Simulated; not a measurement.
**SrAl2S4 (Cccm): Ba_Sr, q = +1**

Wanted: the geometry of Ba_Sr at charge +1 in SrAl2S4 (Cccm), and the states that it brings. We take a cell of 56 host atoms with 1 Sr taken out and 1 Ba put in.

Program: an electronic-structure code. Level of theory: plane-wave PAW DFT, PBEsol and LDA; relaxation and single points of a defect supercell at fixed charge in a uniform background. Results are calculated unless marked as measured.

### 1. The structure

The cell holds 56 atoms: 7 Sr, 1 Ba, 16 Al and 32 S. Cell: a = 14.695 Å, b = 11.978 Å, c = 11.937 Å, α = 75.8°, β = 52.2°, γ = 52.0°. It derives from SrAl2S4 (space group Cccm). Nearest the centre at fractional (0.875, 0.375, 0.125): Ba3 at 0.00 Å, S38 at 3.07 Å, S35 at 3.07 Å, S27 at 3.07 Å, S31 at 3.07 Å, S45 at 3.11 Å, S44 at 3.11 Å, S43 at 3.11 Å. The cell carries charge +1.

Known beforehand: the electronic dielectric constant, (5.15, 4.65, 4.64), and the static one, (9.32, 8.46, 7.92), computed on the host (DFPT, PBEsol).

The cell's shortest repeat is 11.8 Å.

The run is spin-polarised, with the moment locked to 1 μB.

### 2. Relaxation, PBEsol

The atoms start from small random displacements, which break the site symmetry. Forces are taken at the zone centre alone. The cell holds 1 electron fewer than the neutral one, with a uniform background that keeps it neutral on the whole. The electron count is odd, so at least one spin is unpaired; this run locks the moment at 1 μB.

File qp1_M1.relax/input.yaml:

```yaml
crystal:
  lattice:
    - [0.0, 10.36681651, 10.41477529]
    - [5.9170856, 0.0, 10.41477529]
    - [5.9170856, 10.36681651, 0.0]
  atoms:
    - { symbol: Sr, position: [0.375, 0.875, 0.125] }
    - { symbol: Sr, position: [0.375, 0.875, 0.625] }
    - { symbol: Sr, position: [0.875, 0.375, 0.125] }
    - { symbol: Sr, position: [0.875, 0.375, 0.625] }
    - { symbol: Sr, position: [0.125, 0.625, 0.375] }
    - { symbol: Sr, position: [0.125, 0.625, 0.875] }
    - { symbol: Sr, position: [0.625, 0.125, 0.375] }
    - { symbol: Sr, position: [0.625, 0.125, 0.875] }
    - { symbol: Al, position: [0.11860937, 0.88139063, 0.11981371] }
    - { symbol: Al, position: [0.11860937, 0.88139063, 0.61981371] }
    - { symbol: Al, position: [0.61860937, 0.38139063, 0.11981371] }
    - { symbol: Al, position: [0.61860937, 0.38139063, 0.61981371] }
    - { symbol: Al, position: [0.38139063, 0.61860937, 0.38018629] }
    - { symbol: Al, position: [0.38139063, 0.61860937, 0.88018629] }
    - { symbol: Al, position: [0.88139063, 0.11860937, 0.38018629] }
    - { symbol: Al, position: [0.88139063, 0.11860937, 0.88018629] }
    - { symbol: Al, position: [0.36981371, 0.13018629, 0.36860937] }
    - { symbol: Al, position: [0.36981371, 0.13018629, 0.86860937] }
    - { symbol: Al, position: [0.86981371, 0.63018629, 0.36860937] }
    - { symbol: Al, position: [0.86981371, 0.63018629, 0.86860937] }
    - { symbol: Al, position: [0.13018629, 0.36981371, 0.13139063] }
    - { symbol: Al, position: [0.13018629, 0.36981371, 0.63139063] }
    - { symbol: Al, position: [0.63018629, 0.86981371, 0.13139063] }
    - { symbol: Al, position: [0.63018629, 0.86981371, 0.63139063] }
    - { symbol: S, position: [0.32363617, 0.67636383, 0.09106716] }
    - { symbol: S, position: [0.32363617, 0.67636383, 0.59106716] }
    - { symbol: S, position: [0.82363617, 0.17636383, 0.09106716] }
    - { symbol: S, position: [0.82363617, 0.17636383, 0.59106716] }
    - { symbol: S, position: [0.17636383, 0.82363617, 0.40893284] }
    - { symbol: S, position: [0.17636383, 0.82363617, 0.90893284] }
    - { symbol: S, position: [0.67636383, 0.32363617, 0.40893284] }
    - { symbol: S, position: [0.67636383, 0.32363617, 0.90893284] }
    - { symbol: S, position: [0.34106716, 0.15893284, 0.07363617] }
    - { symbol: S, position: [0.34106716, 0.15893284, 0.57363617] }
    - { symbol: S, position: [0.84106716, 0.65893284, 0.07363617] }
    - { symbol: S, position: [0.84106716, 0.65893284, 0.57363617] }
    - { symbol: S, position: [0.15893284, 0.34106716, 0.42636383] }
    - { symbol: S, position: [0.15893284, 0.34106716, 0.92636383] }
    - { symbol: S, position: [0.65893284, 0.84106716, 0.42636383] }
    - { symbol: S, position: [0.65893284, 0.84106716, 0.92636383] }
    - { symbol: S, position: [0.41743095, 0.91743095, 0.33256905] }
    - { symbol: S, position: [0.41743095, 0.91743095, 0.83256905] }
    - { symbol: S, position: [0.91743095, 0.41743095, 0.33256905] }
    - { symbol: S, position: [0.91743095, 0.41743095, 0.83256905] }
    - { symbol: S, position: [0.08256905, 0.08256905, 0.16743095] }
    - { symbol: S, position: [0.08256905, 0.08256905, 0.66743095] }
    - { symbol: S, position: [0.58256905, 0.58256905, 0.16743095] }
    - { symbol: S, position: [0.58256905, 0.58256905, 0.66743095] }
    - { symbol: S, position: [0.08256905, 0.58256905, 0.16743095] }
    - { symbol: S, position: [0.08256905, 0.58256905, 0.66743095] }
    - { symbol: S, position: [0.58256905, 0.08256905, 0.16743095] }
    - { symbol: S, position: [0.58256905, 0.08256905, 0.66743095] }
    - { symbol: S, position: [0.41743095, 0.41743095, 0.33256905] }
    - { symbol: S, position: [0.41743095, 0.41743095, 0.83256905] }
    - { symbol: S, position: [0.91743095, 0.91743095, 0.33256905] }
    - { symbol: S, position: [0.91743095, 0.91743095, 0.83256905] }
  supercell: [1, 1, 1]
  defects: [{ substitution: { at: 2, symbol: Ba } }]
total_charge: 1
basis:
  ecutwfc: 420
  xc_grid: 2
hamiltonian:
  xc: pbesol
kpoints:
  mp_grid: { grid: [1, 1, 1] }
magnetization:
  spin_polarized: true
  initial_magnetization: 1
  spin_locking: { lock_magnetization: hard }
scf:
  occupations: { method: fixed }
  max_iter: 60
output:
  forces: true
  charged_corrections: { epsilon: [5.15, 4.65, 4.64], static_epsilon: [9.32, 8.46, 7.92] }
relax:
  f_tol: 0.02
  max_steps: 80
  random_displacement: { seed: 7629 }
checkpoint:
  write: "../qp1_M1.relax.run"
  compress: false
  write_wavefunctions: true
  write_every: 100000
```

Run with:

```console
> dft run input.yaml --threads 4 --pin off --max-ram 6594MiB --backend cpu --events-out ev --progress --plain --runs-dir out
```

Numbers of over 12 decimals in the logs are rounded to 6 here.

Log:

```text
[... repeated set-up lines and file paths are left out, and long positions are rounded to six places ...]
Engine: dft, aarch64-unknown-linux-gnu
Pseudopotentials: kind: paw
Pseudopotential: Sr, paw, valence charge 10, recommended cutoff 420 eV (normal), Sr.paw
Pseudopotential: Ba, paw, valence charge 10, recommended cutoff 420 eV (normal), Ba.paw
Pseudopotential: Al, paw, valence charge 3, recommended cutoff 420 eV (normal), Al.paw
Pseudopotential: S, paw, valence charge 6, recommended cutoff 420 eV (normal), S.paw
Functional definition: PBEsol
  exchange = pbesol_x
  correlation = pbesol_c
Crystal: 56 atoms, lattice volume = 1277.713 Å³
Basis set: ecut = 420 eV, 24919 PW (Γ), exchange–correlation on 200×162×160 points (8 copies of the dense FFT grid, shifted against one another)
Bands: 216, of which v1, the nominal top of the filled ones, is band 160 counted from 1 (159 counted from 0)
Symmetry: 1 space group operations
k-points: 1
Non-local potential: Sr, projectors of the file, l = 0: 3, l = 1: 2, l = 2: 2
Non-local potential: Ba, projectors of the file, l = 0: 3, l = 1: 2, l = 2: 2, l = 3: 2
Non-local potential: Al, projectors of the file, l = 0: 2, l = 1: 2, l = 2: 1
Non-local potential: S, projectors of the file, l = 0: 2, l = 1: 2, l = 2: 2
PAW form: soft (Blöchl's): semilocal exchange-correlation on the pseudo side does not see the compensation charge
PAW frozen core: Sr, regenerated for the run's functional, and the local potential with it (the file was generated under x = pbe(κ = 0.804, μ = 0.219515), c = pbe(β = 0.066725))
PAW frozen core: Ba, regenerated for the run's functional, and the local potential with it (the file was generated under x = pbe(κ = 0.804, μ = 0.219515), c = pbe(β = 0.066725))
PAW frozen core: Al, regenerated for the run's functional, and the local potential with it (the file was generated under x = pbe(κ = 0.804, μ = 0.219515), c = pbe(β = 0.066725))
PAW frozen core: S, regenerated for the run's functional, and the local potential with it (the file was generated under x = pbe(κ = 0.804, μ = 0.219515), c = pbe(β = 0.066725))
PAW one-centre angular grid: Sr, 110 points (default); XC on 64 Gauss nodes
PAW one-centre angular grid: Ba, 194 points (default); XC on 64 Gauss nodes
PAW one-centre angular grid: Al, 110 points (default); XC on 64 Gauss nodes
PAW one-centre angular grid: S, 110 points (default); XC on 64 Gauss nodes
Initial density: superposition of atomic densities (chi_scale 0.1, normalization cell, long waves kept (reshape's long-wave potential 0.03 eV rms))
Starting moments: Σ|m| = 1 μB on 56 of 56 sites
Initial wavefunctions: pseudopotential atomic-orbital guess
Functional: x = pbesol(κ = 0.804, μ = 0.123457), c = pbesol(β = 0.046)
SCF iter   1: F=—  HF=-67116.075953 eV  |F-HF|=—  |Δ(HF+E_count)|=         —  Δρ=1.91e-2 (↑1.90e-2 ↓1.91e-2)  dr2=3.37e1  dr2_m=1.86e-2  M=1.000 μB ∫|m|=1.014 μB  β_m=0.30  ethr=3.10e-3  ⟨swp⟩=9.0  Hψ=2012  notcnv=0  defer=106
preconditioner: auto → Resta (q_TF=auto, 2.165 Å⁻¹)  ε∞=3.9  [insulator: Δε(μ)=0.017 eV  Ē_g=9.842 eV  n_scr=192 (ndim 8)  ℏωp=16.8 eV  f_vac=0.000  ε∞_Penn≈3.9]
spin=Collinear: Resta preconditioning applied to the charge; magnetization (m = ρ↑ − ρ↓) channel mixes plain (no charge-response kernel on spin).
SCF iter   2: F=—  HF=-67109.674957 eV  |F-HF|=—  |Δ(HF+E_count)|=    6.40e0  Δρ=1.38e-2 (↑1.35e-2 ↓1.38e-2)  dr2=1.75e1  dr2_m=2.41e-2  M=1.000 μB ∫|m|=1.047 μB  β_m=0.64  ethr=3.10e-3  ⟨swp⟩=4.0  Hψ=772  notcnv=0  defer=106
SCF iter   3: F=—  HF=-67104.400114 eV  |F-HF|=—  |Δ(HF+E_count)|=    5.27e0  Δρ=8.32e-3 (↑3.59e-3 ↓8.32e-3)  dr2=4.80e0  dr2_m=1.26e-1  M=1.000 μB ∫|m|=1.270 μB  β_m=0.56  ethr=3.10e-3  ⟨swp⟩=6.0  Hψ=905  notcnv=0  defer=105
SCF iter   4: F=—  HF=-67103.561261 eV  |F-HF|=—  |Δ(HF+E_count)|=   8.39e-1  Δρ=5.18e-3 (↑1.90e-3 ↓5.18e-3)  dr2=1.74e0  dr2_m=6.24e-2  M=1.000 μB ∫|m|=1.221 μB  β_m=0.78  ethr=1.50e-3  ⟨swp⟩=3.0  Hψ=463  notcnv=0  defer=106
SCF iter   5: F=—  HF=-67103.283338 eV  |F-HF|=—  |Δ(HF+E_count)|=   2.78e-1  Δρ=2.76e-3 (↑6.04e-4 ↓2.76e-3)  dr2=4.80e-1  dr2_m=1.99e-2  M=1.000 μB ∫|m|=1.145 μB  β_m=0.79  ethr=5.46e-4  ⟨swp⟩=4.5  Hψ=523  notcnv=0  defer=108
SCF iter   6: F=—  HF=-67103.256979 eV  |F-HF|=—  |Δ(HF+E_count)|=   2.64e-2  Δρ=7.85e-4 (↑3.14e-4 ↓7.85e-4)  dr2=3.72e-2  dr2_m=1.72e-3  M=1.000 μB ∫|m|=1.111 μB  β_m=0.77  ethr=1.50e-4  ⟨swp⟩=2.5  Hψ=461  notcnv=0  defer=108
SCF iter   7: F=—  HF=-67103.262163 eV  |F-HF|=—  |Δ(HF+E_count)|=   5.18e-3  Δρ=6.75e-4 (↑1.55e-4 ↓6.75e-4)  dr2=3.07e-2  dr2_m=1.10e-3  M=1.000 μB ∫|m|=1.112 μB  β_m=0.81  ethr=1.17e-5  ⟨swp⟩=4.5  Hψ=454  notcnv=0  defer=109
SCF iter   8: F=—  HF=-67103.264933 eV  |F-HF|=—  |Δ(HF+E_count)|=   2.77e-3  Δρ=7.35e-4 (↑8.60e-5 ↓7.35e-4)  dr2=3.53e-2  dr2_m=1.61e-3  M=1.000 μB ∫|m|=1.115 μB  β_m=0.73  ethr=9.62e-6  ⟨swp⟩=3.0  Hψ=335  notcnv=0  defer=109
SCF iter   9: F=—  HF=-67103.264968 eV  |F-HF|=—  |Δ(HF+E_count)|=   3.49e-5  Δρ=7.48e-5 (↑4.88e-5 ↓7.48e-5)  dr2=4.83e-4  dr2_m=1.03e-5  M=1.000 μB ∫|m|=1.112 μB  β_m=0.72  ethr=9.62e-6  ⟨swp⟩=2.5  Hψ=333  notcnv=0  defer=109
SCF iter  10: F=—  HF=-67103.266436 eV  |F-HF|=—  |Δ(HF+E_count)|=   1.47e-3  Δρ=4.39e-5 (↑2.28e-5 ↓4.39e-5)  dr2=1.70e-4  dr2_m=3.90e-6  M=1.000 μB ∫|m|=1.112 μB  β_m=0.74  ethr=1.52e-7  ⟨swp⟩=2.0  Hψ=585  notcnv=0  defer=109
SCF iter  11: F=—  HF=-67103.266562 eV  |F-HF|=—  |Δ(HF+E_count)|=   1.26e-4  Δρ=1.84e-5 (↑6.40e-6 ↓1.84e-5)  dr2=2.85e-5  dr2_m=8.53e-7  M=1.000 μB ∫|m|=1.112 μB  β_m=0.77  ethr=5.32e-8  ⟨swp⟩=2.0  Hψ=524  notcnv=0  defer=109
SCF iter  12: F=—  HF=-67103.266580 eV  |F-HF|=—  |Δ(HF+E_count)|=   1.83e-5  Δρ=1.73e-5 (↑2.03e-6 ↓1.73e-5)  dr2=2.03e-5  dr2_m=8.69e-7  M=1.000 μB ∫|m|=1.112 μB  β_m=0.80  ethr=3.13e-9  ⟨swp⟩=4.0  Hψ=1144  notcnv=0
SCF iter  13: F=-67103.266581 eV  HF=-67103.266581 eV  |F-HF|=1.14e-7  |Δ(HF+E_count)|=   5.82e-7  Δρ=2.89e-6 (↑1.15e-6 ↓2.89e-6)  dr2=5.25e-7  dr2_m=2.08e-8  M=1.000 μB ∫|m|=1.112 μB  ethr=3.13e-9  ⟨swp⟩=2.0  Hψ=1072  notcnv=0
SCF 1 converged in 13 iterations: F = -67103.266581 eV  dr2 = 5.25e-7
  greatest PAW one-centre occupation: 0.986 electrons in one spin orbital (limit 2), on the Sr atom at site 7 (counted from 0), in its partial waves of l = 0
relax step   1: F+E_penalty+E_count = -67103.26658060 eV  Δ(F+E_penalty+E_count) = +0.000e0 eV  max|allowed force component| = 1.426e0 eV/Å  Δτ_max = 0.0000 Å  (13 SCF iters, dr2 threshold 1.00e-5 eV, accepted)
[... the SCF cycles and remarks between the steps are left out from here to the last step ...]
[...]
relax step  11: F+E_penalty+E_count = -67104.54747540 eV  Δ(F+E_penalty+E_count) = +8.557e-4 eV  max|allowed force component| = 1.826e-2 eV/Å  Δτ_max = 0.0124 Å  (9 SCF iters, rejected (line search))
relax step  12: F+E_penalty+E_count = -67104.54874933 eV  Δ(F+E_penalty+E_count) = -4.182e-4 eV  max|allowed force component| = 7.642e-3 eV/Å  Δτ_max = 0.0057 Å  (8 SCF iters, accepted)
SCF iter   1: F=—  HF=-67104.547685 eV  |F-HF|=—  |Δ(HF+E_count)|=         —  Δρ=1.07e-4 (↑5.79e-5 ↓1.07e-4)  dr2=2.60e-4  dr2_m=2.82e-5  M=1.000 μB ∫|m|=1.115 μB  β_m=0.30  ethr=7.79e-7  ⟨swp⟩=5.0  Hψ=940  notcnv=0  defer=109
SCF iter   2: F=—  HF=-67104.547626 eV  |F-HF|=—  |Δ(HF+E_count)|=   5.96e-5  Δρ=7.52e-5 (↑4.27e-5 ↓7.52e-5)  dr2=1.21e-4  dr2_m=1.50e-5  M=1.000 μB ∫|m|=1.115 μB  β_m=0.63  ethr=8.15e-8  ⟨swp⟩=1.0  Hψ=448  notcnv=0  defer=107
SCF iter   3: F=—  HF=-67104.547623 eV  |F-HF|=—  |Δ(HF+E_count)|=   2.63e-6  Δρ=5.93e-5 (↑8.38e-6 ↓5.93e-5)  dr2=2.22e-4  dr2_m=1.00e-5  M=1.000 μB ∫|m|=1.115 μB  β_m=0.48  ethr=3.79e-8  ⟨swp⟩=2.0  Hψ=537  notcnv=0  defer=104
SCF iter   4: F=—  HF=-67104.547613 eV  |F-HF|=—  |Δ(HF+E_count)|=   1.04e-5  Δρ=2.96e-5 (↑7.66e-6 ↓2.96e-5)  dr2=5.44e-5  dr2_m=2.60e-6  M=1.000 μB ∫|m|=1.115 μB  β_m=0.42  ethr=3.79e-8  ⟨swp⟩=1.0  Hψ=328  notcnv=0  defer=104
SCF iter   5: F=—  HF=-67104.548792 eV  |F-HF|=—  |Δ(HF+E_count)|=   1.18e-3  Δρ=7.37e-6 (↑3.96e-6 ↓7.37e-6)  dr2=2.59e-6  dr2_m=2.11e-7  M=1.000 μB ∫|m|=1.115 μB  β_m=0.61  ethr=1.70e-8  ⟨swp⟩=1.0  Hψ=328  notcnv=0  defer=104
SCF iter   6: F=—  HF=-67104.548792 eV  |F-HF|=—  |Δ(HF+E_count)|=   1.87e-7  Δρ=3.89e-6 (↑1.42e-6 ↓3.89e-6)  dr2=1.06e-6  dr2_m=3.94e-8  M=1.000 μB ∫|m|=1.115 μB  β_m=0.60  ethr=8.12e-10  ⟨swp⟩=2.5  Hψ=570  notcnv=0  defer=104
iter 7 did not close the SCF: its close was put off for a magnetic moment that had not settled (scf_convergence_deferred on its scf_iter line)
SCF iter   7: F=-67104.548792 eV  HF=-67104.548792 eV  |F-HF|=2.97e-9  |Δ(HF+E_count)|=   9.18e-9  Δρ=5.65e-7 (↑5.16e-7 ↓5.65e-7)  dr2=1.00e-8  dr2_m=1.13e-9  M=1.000 μB ∫|m|=1.115 μB  β_m=0.80  ethr=3.13e-11  ⟨swp⟩=3.0  Hψ=1237  notcnv=0
iter 8 did not close the SCF: its close was put off for a magnetic moment that had not settled (scf_convergence_deferred on its scf_iter line)
SCF iter   8: F=-67104.548792 eV  HF=-67104.548792 eV  |F-HF|=2.83e-8  |Δ(HF+E_count)|=   6.98e-9  Δρ=6.72e-7 (↑1.69e-7 ↓6.72e-7)  dr2=3.22e-8  dr2_m=1.10e-9  M=1.000 μB ∫|m|=1.115 μB  β_m=0.71  ethr=3.15e-12  ⟨swp⟩=1.0  Hψ=1071  notcnv=0  recentre
SCF iter   9: F=-67104.548792 eV  HF=-67104.548792 eV  |F-HF|=8.73e-11  |Δ(HF+E_count)|=   1.22e-9  Δρ=6.99e-8 (↑5.42e-8 ↓6.99e-8)  dr2=4.01e-10  dr2_m=4.64e-12  M=1.000 μB ∫|m|=1.115 μB  ethr=3.15e-12  ⟨swp⟩=1.0  Hψ=844  notcnv=0
SCF 13 converged in 9 iterations: F = -67104.548792 eV  dr2 = 4.01e-10
relax step  13: F+E_penalty+E_count = -67104.54879244 eV  Δ(F+E_penalty+E_count) = -4.311e-5 eV  max|allowed force component| = 5.557e-3 eV/Å  Δτ_max = 0.0040 Å  (9 SCF iters, accepted)
NSCF: frozen V_eff on 1 k-points
the band table was solved once a step of the walk had ended and its energy, with any forces and stress, was formed, with the checks that follow a solve (2389 applications of the Hamiltonian). They found nothing against the state; [...]
SCF converged after 9 iterations
Stability checked in part: among states of this total moment the steps that led to this state did not find it unstable. No probe was made; neither looks for a lower state of another moment (fixed_total_moment; see scf.lower_state_search)
Magnetization: 1.0000 μB (160.0000 up, 159.0000 down)
Absolute magnetization: 1.1130 μB (∫|ρ↑−ρ↓|, with the PAW one-centre terms)
Spin contamination: 0.0003 ħ² per cell (⟨S²⟩ above its minimum at these occupations)
Per-site moments (μB) at R_I (Å): [(0.000616344, 1.263398), (0.00042486, 1.261592), (0.00239923, 1.296493), [... 53 left out ...]
Free energy (F): -67104.548792 eV
Harris-Foulkes:  -67104.548792 eV  (|F-HF|=8.73e-11)
Internal energy: -67104.548792 eV  (E = F + TS)
E sigma→0 (E₀):  -67104.548792 eV
Fermi energy:    4.475777 (↑ 4.452563, ↓ 4.475777) eV
--- Per-component energies (eV) ---
  E_band       = -919.413493
  E_kinetic    = 5699.057258
  E_local      = -9866.141321  (includes V_loc(G=0)·N_el)
  E_nonlocal   = 2556.236192
  E_hartree    = 2892.687557
  E_xc         = -5088.659277
  E_vxc        = -4546.689067  (∫ρ·V_xc dr)
  E_paw        = -49623.093739  (= ΣΔE_a)
  E_vpaw       = -547.251714  (= ΣTr[D̂ρ^β])
  E_aug_tail   = -0.000001  (compensation charges beyond the density's cutoff)
  E_ewald      = -13678.015928
  E_core_change = 3.380467  (= ΣΔE_core)
  E_smearing   = -0.000000  (= −TS)
  E_closure    = -0.000000  (closes the sum)
  E_deformation_potential = 12.415669  (in the stress; not in F)
  Σ components = -67104.548792   (vs F -67104.548792, Δ=0.00e0)
--- Forces (eV/Å), atoms counted from 1 ---
  atom   1  Sr    -0.00027515    -0.00015748     0.00089169
  atom   2  Sr     0.00041858     0.00055642    -0.00083054
  atom   3  Ba     0.00040384     0.00019605    -0.00077790
  [... 17 atoms left out ...]
  atom  21  Al    -0.00099159    -0.00006218    -0.00114642
  [... 5 atoms left out ...]
  atom  27  S     -0.00019125    -0.00326870     0.00030739
  [... 3 atoms left out ...]
  atom  31  S      0.00008685    -0.00025250    -0.00049157
  [... 3 atoms left out ...]
  atom  35  S      0.00225663    -0.00447865     0.00209669
  [... 2 atoms left out ...]
  atom  38  S     -0.00037688     0.00029418    -0.00131117
  [... 4 atoms left out ...]
  atom  43  S      0.00045897    -0.00055465     0.00054546
  atom  44  S     -0.00241720    -0.00357463    -0.00329240
  atom  45  S     -0.00019433     0.00313456    -0.00066847
  [... 1 atom left out ...]
  atom  47  S     -0.00067652     0.00004891     0.00337077
  [... 9 atoms left out ...]
  max |Σ_I F_I| component: 1.74e-5 eV/Å
--- Charged-cell corrections in eV (Makov–Payne, q = +1.000 e, ε = [9.320, 8.460, 7.920]) ---
  F (periodic)     = -67104.548792  (uncorrected; the corrections below are reported, never added to it)
  E_corr1          = +0.223219  (monopole, q²α_M/2ε̄L, of the cell on which ε is isotropic)
  F Makov-Payne    = -67104.325573  (F + E_corr1; no measured alignment; for a localised charge, not one spread in a band: unchecked)
  no potential alignment in this run, which stands beside a crystal: run the host's input off dft write-host-input, and read the two finished runs by dft place-levels (neither reads a slab, a wire or a sheet, whose cell leaves a vacuum)
--- Band table (eV) ---
  k-point 0 ↑: bands = ["-28.9474", "-28.9141", "-28.9134", "-28.9130", [... 208 left out ...] "10.7546", "10.7778", "10.7923", "10.7983"]
  k-point 0 ↓: bands = ["-28.9468", "-28.9133", "-28.9128", "-28.9124", [... 208 left out ...] "10.7626", "10.7869", "10.8005", "10.8057"]
--- Relaxed structure (13 steps of the walk, 11 accepted, 0 SCFs on fresh bases) ---
  F+E_penalty+E_count = -67104.54879244 eV   max|allowed force component| = 5.557e-3 eV/Å
  atoms:
    - { symbol: Sr, position: [0.374920, 0.874285, 0.125321] }
    - { symbol: Sr, position: [0.375298, 0.874160, 0.624972] }
    - { symbol: Ba, position: [0.875168, 0.374269, 0.125121] }
    [... 17 atoms left out ...]
    - { symbol: Al, position: [0.133948, 0.370643, 0.130690] }
    [... 5 atoms left out ...]
    - { symbol: S, position: [0.817969, 0.172420, 0.093898] }
    [... 3 atoms left out ...]
    - { symbol: S, position: [0.674220, 0.318659, 0.414178] }
    [... 3 atoms left out ...]
    - { symbol: S, position: [0.842717, 0.663256, 0.069547] }
    [... 2 atoms left out ...]
    - { symbol: S, position: [0.165446, 0.343093, 0.923235] }
    [... 4 atoms left out ...]
    - { symbol: S, position: [0.924002, 0.414069, 0.333886] }
    - { symbol: S, position: [0.916716, 0.421047, 0.828928] }
    - { symbol: S, position: [0.083087, 0.078081, 0.171857] }
    [... 1 atom left out ...]
    - { symbol: S, position: [0.577722, 0.583074, 0.164964] }
    [... 9 atoms left out ...]
```

Wall time 2.4 min (4 threads of Arm Neoverse V2, shared host); peak memory 2 GiB.

Step by step:

```tsv
step	energy less that of the first step (eV)	largest force component (eV/Å)
1	0.0000	1.4263
2	-0.9398	0.7398
3	-1.2749	0.0830
4	-1.2805	0.0178
5	-1.2805	0.0178
6	-1.2808	0.0061
7	-1.2809	0.0064
8	-1.2813	0.0147
9	-1.2809	0.0293
10	-1.2817	0.0135
11	-1.2809	0.0183
12	-1.2822	0.0076
13	-1.2822	0.0056
```

Relaxation steps 9, 11 were tried and not accepted.

The atoms that moved most (Å, from the sites as typed, ahead of the random displacement, the mean shift of all atoms taken out):

```tsv
atom	dx	dy	dz	length
S38	-0.004	0.032	0.095	0.100
S27	-0.004	-0.032	-0.094	0.100
S47	-0.009	-0.079	-0.040	0.089
S43	-0.010	0.079	0.039	0.089
S31	0.004	0.029	-0.068	0.075
S35	0.004	-0.028	0.068	0.074
Al21	0.003	0.029	0.054	0.061
Al11	0.003	-0.029	-0.053	0.061
```

The largest force component ends at 0.0056 eV/Å, within the tolerance of 0.02 eV/Å. The energy fell by 1.28 eV, counted from the randomly displaced start.

Neighbours of Ba3 at the end:

```tsv
atom	distance (Å)
S35	3.143
S31	3.144
S44	3.161
S45	3.161
S27	3.166
S38	3.166
S43	3.185
S47	3.186
```

(Part 1 of 2 ends here.)

[Logs are printed without paths, hosts, clocks, repeated set-up lines and the standing remarks that a program may print on its own settings, such as how far it seeks lower states.]

[Hosts, paths, dates, database ids (printed as entryN), source tags and the programs' standing remarks are cut or masked in the printed files.]

[A defect's name tells the site on which it was built; relaxed atoms can leave that site.]

[For some hosts the program warned that the k-mesh of the response run may be too coarse for force constants and the static dielectric constant; such warnings are not shown here.]
